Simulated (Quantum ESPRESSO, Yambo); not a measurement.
# WO3 (Pm-3m): G0W0 with Yambo, start to end, part 2 of 3

Wanted: ground state, empty states, screening and self-energy for WO3 (Pm-3m).

Quantum ESPRESSO 7.5 and Yambo 5.3.0; PBEsol and many-body steps on it, plane waves. Known limits of the many-body steps: not at the basis limit; no spin-orbit coupling; coarse k mesh.

So far. Step 2 (Ground state): The gap is indirect, with the least direct gap 1.05 eV higher. Step 3 (Bands along the symmetry lines): The gap is 0.585 eV, as in the run before at this level.

## 4. Empty states on the mesh, 4×4×4 mesh, 83 bands

Level of this step: DFT, PBEsol, plane waves, norm-conserving pseudopotentials (Quantum ESPRESSO).

The sums over transitions need many empty states on a uniform mesh; this step solves for them.

Input file pw.in:

```
&control
  calculation = 'nscf'
  prefix = 'x'
  outdir = 'o'
  pseudo_dir = 'pseudo'
/
&system
  ibrav = 0
  nat = 4
  ntyp = 2
  ecutwfc = 72.0
  nbnd = 83
  force_symmorphic = .true.
/
&electrons
  conv_thr = 1e-9
  electron_maxstep = 80
  diago_full_acc = .true.
  diago_thr_init = 5e-6
/
ATOMIC_SPECIES
  W 183.84 W.upf
  O 15.999 O.upf
CELL_PARAMETERS angstrom
  3.8062047500 0.0000000000 0.0000000000
  0.0000000000 3.8062047500 0.0000000000
  0.0000000000 0.0000000000 3.8062047500
ATOMIC_POSITIONS crystal
  W 0.0000000000 0.0000000000 0.0000000000
  O 0.0000000000 0.0000000000 0.5000000000
  O 0.0000000000 0.5000000000 0.0000000000
  O 0.5000000000 0.0000000000 0.0000000000
K_POINTS automatic
  4 4 4 0 0 0
```

The run is started by

```bash
OMP_NUM_THREADS=1 mpirun -n 4 pw.x -nk 4 -in pw.in > pw.out
```

The program printed:

```text
[banner, memory and clock lines left out]
Program PWSCF v.7.5 starts

     Atomic positions and unit cell read from directory:
     o/x.save/

     Message from routine setup:
     using ibrav=0 with symmetry is DISCOURAGED, use correct ibrav instead

     G-vector sticks info

     bravais-lattice index     =            0
     lattice parameter (alat)  =       7.1927  a.u.
     unit-cell volume          =     372.1115 (a.u.)^3
     number of atoms/cell      =            4
     number of atomic types    =            2
     number of electrons       =        32.00
     number of Kohn-Sham states=           83
     kinetic-energy cutoff     =      72.0000  Ry
     charge density cutoff     =     288.0000  Ry
     Exchange-correlation= PBESOL
                           (   1   4  10   8   0   0   0)

     celldm(1)=   7.192685  celldm(2)=   0.000000  celldm(3)=   0.000000
     celldm(4)=   0.000000  celldm(5)=   0.000000  celldm(6)=   0.000000

     crystal axes: (cart. coord. in units of alat)
               a(1) = (   1.000000   0.000000   0.000000 )
               a(2) = (   0.000000   1.000000   0.000000 )
               a(3) = (   0.000000   0.000000   1.000000 )

     reciprocal axes: (cart. coord. in units 2 pi/alat)
               b(1) = (  1.000000  0.000000  0.000000 )
               b(2) = (  0.000000  1.000000  0.000000 )
               b(3) = (  0.000000  0.000000  1.000000 )
     Pseudo is Norm-conserving + core correction, Zval = 14.0
     Generated using ONCVPSP code by D. R. Hamann
     Using radial grid of 1396 points,  8 beta functions with:
     Pseudo is Norm-conserving + core correction, Zval =  6.0
     Generated using ONCVPSP code by D. R. Hamann
     Using radial grid of  936 points,  5 beta functions with:
     W                14.00   183.84000     W ( 1.00)
     O                 6.00    15.99900     O ( 1.00)

     48 Sym. Ops., with inversion, found

   Cartesian axes

     site n.     atom                  positions (alat units)
         1        W      tau(   1) = (   0.0000000   0.0000000   0.0000000  )
         2        O      tau(   2) = (   0.0000000   0.0000000   0.5000000  )
         3        O      tau(   3) = (   0.0000000   0.5000000   0.0000000  )
         4        O      tau(   4) = (   0.5000000   0.0000000   0.0000000  )

     number of k points=    10
                       cart. coord. in units 2pi/alat
        k(    1) = (   0.0000000   0.0000000   0.0000000), wk =   0.0312500
        k(    2) = (   0.0000000   0.0000000   0.2500000), wk =   0.1875000
        k(    3) = (   0.0000000   0.0000000  -0.5000000), wk =   0.0937500
[...]
k(    9) = (   0.2500000  -0.5000000  -0.5000000), wk =   0.1875000
        k(   10) = (  -0.5000000  -0.5000000  -0.5000000), wk =   0.0312500

     Dense  grid:    30839 G-vectors     FFT dimensions: (  40,  40,  40)

     The potential is recalculated from file :
     o/x.save/charge-density

     Starting wfcs are   22 randomized atomic wfcs +   61 random wfcs

     Band Structure Calculation

     End of band structure calculation

          k = 0.0000 0.0000 0.0000 (  3887 PWs)   bands (ev):

   -68.8568 -33.0498 -33.0498 -33.0498 -12.3874 -11.5730 -11.5730   2.8090
     2.8090   2.8090   4.7542   4.7542   4.7542   4.8787   4.8787   4.8787
     6.5158   6.5158   6.5158  11.5515  11.5515  12.7084  20.2008  20.2241
[...]
62.3466  63.1817  63.1817

          k = 0.0000 0.0000 0.2500 (  3851 PWs)   bands (ev):

[...]
64.1798  65.1638  65.5798

          k = 0.0000 0.0000-0.5000 (  3868 PWs)   bands (ev):

[...]
55.8613  56.0807  56.6513  56.6513  57.0523  57.0523  58.0469  58.1975
    60.3145  61.6366  61.6366  62.1978  64.0367  64.5386  64.5386  65.1116
    65.3754  65.3754  66.3446

          k = 0.0000 0.2500 0.2500 (  3824 PWs)   bands (ev):

     [... further k-points ...]

     highest occupied, lowest unoccupied level (ev):     5.9305    6.5158

     XML data file, pseudopotentials, collected wavefunctions
```

Wall time 8.2 s (4 MPI ranks of Arm Neoverse V1, shared host); peak memory 0.32 GiB; 32 s of CPU time.

Numbers from this step:

* gap: 0.5853 eV
* k of the valence top: -0.5, -0.5, -0.5
* k of the conduction bottom: 0, 0, 0
* least direct gap: 1.637 eV
* k points computed: 10
* lowest point of the top converged band, above the valence top: 57.2512 eV

On this mesh the gap is 0.585 eV.

## 5. Conversion and set-up

This step: Yambo 5.3.0; conversion and set-up on PBEsol, plane waves, norm-conserving pseudopotentials.

The states are converted to the many-body program's format and the q mesh is built.

The run is started by

```bash
(cd o/x.save; p2y > p2y.log; mv SAVE ../..); yambo > setup.log
```

The program printed:

```text
 Yambo, version 5.3.0

 [02] CORE Variables Setup
 =========================

  [02.01] Unit cells
  ==================

  Cell kind             :  CUB
  Atoms in the cell     :  W  O
  number of W  atoms    :  1
  number of O  atoms    :  3

  List of atomic masses
  Mass of W     :  183.8400
  Mass of O     :  15.99900

  List of atomic coordinates    : [cc]
  W1       :  0.000000  0.000000  0.000000  order 1
  O1       :  0.000000  0.000000  3.596342  order 2
  O2       :  0.000000  3.596342  0.000000  order 3
  O3       :  3.596342  0.000000  0.000000  order 4

  Alat factors          :  7.192685  7.192685  7.192685 [a.u.]
  Direct lattice volume :  372.1115 [a.u.]
  Direct lattice vectors:  A[ 1 ]  A[ 2 ]  A[ 3 ]
   A[ 1 ]:  1.000000  0.000000  0.000000  [iru]
   7.192685  0.000000  0.000000  [cc]
   A[ 2 ]:  0.000000  1.000000  0.000000  [iru]
   0.000000  7.192685  0.000000  [cc]
   A[ 3 ]:  0.000000  0.000000  1.000000  [iru]
   0.000000  0.000000  7.192685  [cc]

  Recip. lattice volume :  0.666602 [a.u.]
  Recip. lattice vectors:  B[ 1 ]  B[ 2 ]  B[ 3 ]
   B[ 1 ]:  1.000000  0.000000  0.000000  [iku]
   0.873552  0.000000  0.000000  [cc]
   B[ 2 ]:  0.000000  1.000000  0.000000  [iku]
   0.000000  0.873552  0.000000  [cc]
   B[ 3 ]:  0.000000  0.000000  1.000000  [iku]
   0.000000  0.000000  0.873552  [cc]

  [02.02] Symmetries
  ==================

  Inversion symmetry    : yes
  Spatial inversion     : yes
  Inversion index       :  25
  K-space Time-reversal : no
  Magnetic symmetries   : no
  Group table correct   : yes
  Symmetries units      :  [cc]

   [S  1]:  1.000000  0.000000  0.000000  0.000000  1.000000  0.000000  0.000000  0.000000  1.000000
   [S  2]: -1.000000  0.000000  0.000000  0.000000 -1.000000  0.000000  0.000000  0.000000  1.000000
   [S  3]: -1.000000  0.000000  0.000000  0.000000  1.000000  0.000000  0.000000  0.000000 -1.000000
[...]
[... 36 further rows ...]
   [S 47]:  0.000000  1.000000  0.000000  0.000000  0.000000 -1.000000  1.000000  0.000000  0.000000
   [S 48]:  0.000000 -1.000000  0.000000  0.000000  0.000000  1.000000  1.000000  0.000000  0.000000

  [02.03] Reciprocal space
  ========================

  nG shells         :   317
  nG charge         :  30839
  nG WFs            :   4929
  nC WFs            :   3887
  G-vecs. in first 31 shells:  [ Number ]
     1    7   19   27   33   57   81   93  123
    147   171   179   203   251   257   305   341   365
    389   437   461   485   515   587   619   691   739
    751   799   847   895
  ...
  Shell energy in first 31 shells:  [ mHa ]
    0.00000      381.547      763.093      1144.64      1526.19      1907.73      2289.28      3052.37      3433.92
    3815.47      4197.01      4578.56      4960.11      5341.65      6104.75      6486.29      6867.84      7249.39
[...]
BZ  K-points                                      :   64

  K/Q-points units:
  rlu = crystal or reduced units; cc = cartesian coordinates; iku = interal k-units

  K [ 1]         [rlu]:  0.000000  0.000000  0.000000
         WF components:   3887
  K [ 2]         [rlu]:  0.000000  0.000000  0.250000
         WF components:   3851
  K [ 3]         [rlu]:  0.000000  0.000000 -0.500000
         WF components:   3868
[...]
K [ 8]         [rlu]:  0.250000  0.250000 -0.500000
[...]
K [ 9]         [rlu]:  0.250000 -0.500000 -0.500000
         WF components:   3832
  K [10]         [rlu]: -0.500000 -0.500000 -0.500000
         WF components:   3840

  [02.05] Energies & Occupations
  ==============================

  [X] === General ===
  [X] Electronic Temperature                        :  0.000000  0.000000 [eV K]
  [X] Bosonic    Temperature                        :  0.000000  0.000000 [eV K]
  [X] Finite Temperature mode                       : no
  [X] El. density                                   :  0.58033E+24 [cm-3]
  [X] Fermi Level                                   :  5.930474 [eV]

  [X] === Gaps and Widths ===
  [X] Conduction Band Min                           :  0.585310 [eV]
  [X] Valence Band Max                              :  0.000000 [eV]
  [X] Filled Bands                                  :  16
  [X] Empty Bands                                   :   17   83
  [X] Direct Gap                                    :  1.637047 [eV]
  [X] Direct Gap localized at k                     :  1
  [X] Indirect Gap                                  :  0.585310 [eV]
  [X] Indirect Gap between kpts                     :  10   1
  [X] Last valence band width                       :  1.084427 [eV]
  [X] 1st conduction band width                     :  4.925426 [eV]

  E @ K [ 1]:  [eV]
  -74.78727 -38.98028 -38.98028 -38.98028 -18.31790 -17.50351 -17.50351  -3.12149
  -3.121488 -3.121488 -1.176280 -1.176280 -1.176280 -1.051737 -1.051737 -1.051737
    0.58531   0.58531   0.58531   5.62098   5.62098   6.77797  14.27037  14.29366
[...]
occ @ K [ 1]
[...]
E @ K [ 2]:  [eV]
[...]
occ @ K [ 2]
[...]
E @ K [ 3]:  [eV]
[...]
occ @ K [ 3]
[...]
E @ K [ 8]:  [eV]
[...]
occ @ K [ 8]
[...]
E @ K [ 9]:  [eV]
[...]
occ @ K [ 9]
[...]
E @ K [10]:  [eV]
[...]
occ @ K [10]
[...]
0.000000  0.000000  0.000000  0.000000  0.000000  0.000000  0.000000  0.000000
   0.000000  0.000000  0.000000  0.000000  0.000000  0.000000  0.000000  0.000000

 [03] Transferred momenta grid and indexing
 ==========================================

 IBZ Q-points                                      :  10
 BZ  Q-points                                      :   64

 K/Q-points units:
 rlu = crystal or reduced units; cc = cartesian coordinates; iku = interal k-units

 Q [ 1]         [rlu]:  0.000000  0.000000  0.000000
 Q [ 2]         [rlu]:  0.000000  0.000000  0.250000
 Q [ 3]         [rlu]:  0.000000  0.000000 -0.500000
[...]
Q [ 8]         [rlu]:  0.250000  0.250000 -0.500000
 Q [ 9]         [rlu]:  0.250000 -0.500000 -0.500000
 Q [10]         [rlu]: -0.500000 -0.500000 -0.500000

  [03.01] X indexes
  =================

   [03.01.01] Sigma indexes
   ========================

 [06] Game Over & Game summary
```

(Continued in part 3 of 3.)

[Paths, hosts, dates, memory and timing lines, banners, echoed tables and standing remarks are left out of the program output.]

[Logs are printed without paths, hosts, clocks, repeated set-up lines and the standing remarks that a program may print on its own settings, such as how far it seeks lower states.]

[Runs of the session that timed out or met a known fault of the program may be left out.]

[Hosts, paths, dates, database ids (printed as entryN), source tags and the programs' standing remarks are cut or masked in the printed files.]
